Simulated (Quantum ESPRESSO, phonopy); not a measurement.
# AlN: free energy at 0 K against volume, fitted and tested on a withheld row

The database entry behind the starting cell differs from later determinations by our own check (inner coordinate u about 0.002 short), so it need not match the best structure at ambient conditions.

System: AlN, 2 Al and 2 N in the cell, space group P6_3mc. From the study “AlN (P6_3mc): phonons against volume”.

Method: DFT PBE+D3(BJ), scalar-relativistic, plane waves, GBRV ultrasoft pseudopotentials (Quantum ESPRESSO 7.5). Settings shared by all rows: cutoff 45 Ry. The q-mesh is coarse, and the expansion can converge slowly with it.

The table, with one value held back:

```
volume (Å³/atom)  free energy at 0 K (meV/atom)
          10.135                          10.42
          10.292                              ?
          10.449                           0.83
          10.605                           0.63
          10.762                           3.20
          10.971                          10.63
```

**Question.** Choose a law, fit it, and give the withheld free energy at 0 K (volume = 10.292 Å³/atom).

**Law.** Energy against volume follows the Birch–Murnaghan form, which is a polynomial in the Eulerian strain: second order (which fixes B′ at 4), a parabola in t = (V/10.605)^(−2/3) − 1. In symbols, E = c0 + c1 t + c2 t², with free energy at 0 K in meV/atom.

**Fit.** Least squares on 5 rows gives c0 = 0.62947, c1 = -123.922 and c2 = 14441.5.

```
volume (Å³/atom)           t  computed     fit  computed − fit
          10.135    0.030682     10.42  10.422          -0.002
          10.449   0.0099285      0.83   0.823           0.007
          10.605           0      0.63   0.629           0.001
          10.762  -0.0097494      3.20   3.210          -0.010
          10.971   -0.022366     10.63  10.625           0.005
```

The slope vanishes at t = 0.00429, so the minimum lies at V = 10.605 × (1 + t)^(−3/2) = 10.54 Å³/atom. There B = V d²E/dV² = (4/9)(1 + t)² (d²E/dt²) / V = 197 GPa.

**Prediction.** At volume = 10.292 Å³/atom, t = 0.020173, so the law predicts 4.007 meV/atom. The computed value is 4.02 meV/atom, 0.013 above the prediction. The row lies between fitted rows, so this is an interpolation. The miss is 2.2 times the rms residual of the fit, 0.006.

Measured cost of this study's runs, whether or not they are used above (PBE+D3(BJ), AlN, cutoff 45 Ry), on shared hosts:

| program | run | atoms | k-mesh | supercell | hardware | runs | wall time |
| --- | --- | --- | --- | --- | --- | --- | --- |
| Quantum ESPRESSO's pw.x | SCF | 4 | 6×6×4 | – | 4 MPI ranks of Intel Xeon 6975P-C (Granite Rapids) | 1 | 2.4 s |
| Quantum ESPRESSO's pw.x | cell relaxation | 4 | 9×9×6 | – | 4 MPI ranks of Intel Xeon 6975P-C (Granite Rapids) | 1 | 12 s |
| Quantum ESPRESSO's pw.x | SCF | 4 | 10×10×6 | – | 4 MPI ranks of Intel Xeon 6975P-C (Granite Rapids) | 6 | 3.8 to 4.9 s each |
| Quantum ESPRESSO's d3hess.x | Hessian of the dispersion term | 4 | 10×10×6 | – | 1 thread of Intel Xeon 6975P-C (Granite Rapids) | 6 | 3.4 to 4.1 s each |
| Quantum ESPRESSO's ph.x | phonons by linear response | 4 | 10×10×6 | – | 4 MPI ranks of Intel Xeon 6975P-C (Granite Rapids) | 6 | 46 to 54 s each |
| Quantum ESPRESSO's pw.x | SCF | 32 in the unit cell | 3×3×2 | 2×2×2 | 1 thread of Intel Xeon 6975P-C (Granite Rapids) | 7 | 3.1 to 3.7 min each |
| Quantum ESPRESSO's pw.x | cell relaxation | 4 | 10×10×6 | – | 4 MPI ranks of Intel Xeon 6975P-C (Granite Rapids) | 5 | 10 to 12 s each |

Each time is that of one step. Some steps read the files of earlier runs, which need not all be listed here.

[Logs are printed without paths, hosts, clocks, repeated set-up lines and the standing remarks that a program may print on its own settings, such as how far it seeks lower states.]

[Hosts, paths, dates, database ids (printed as entryN), source tags and the programs' standing remarks are cut or masked in the printed files.]

[A step with changed settings may run another functional than the one named; its input shows which.]
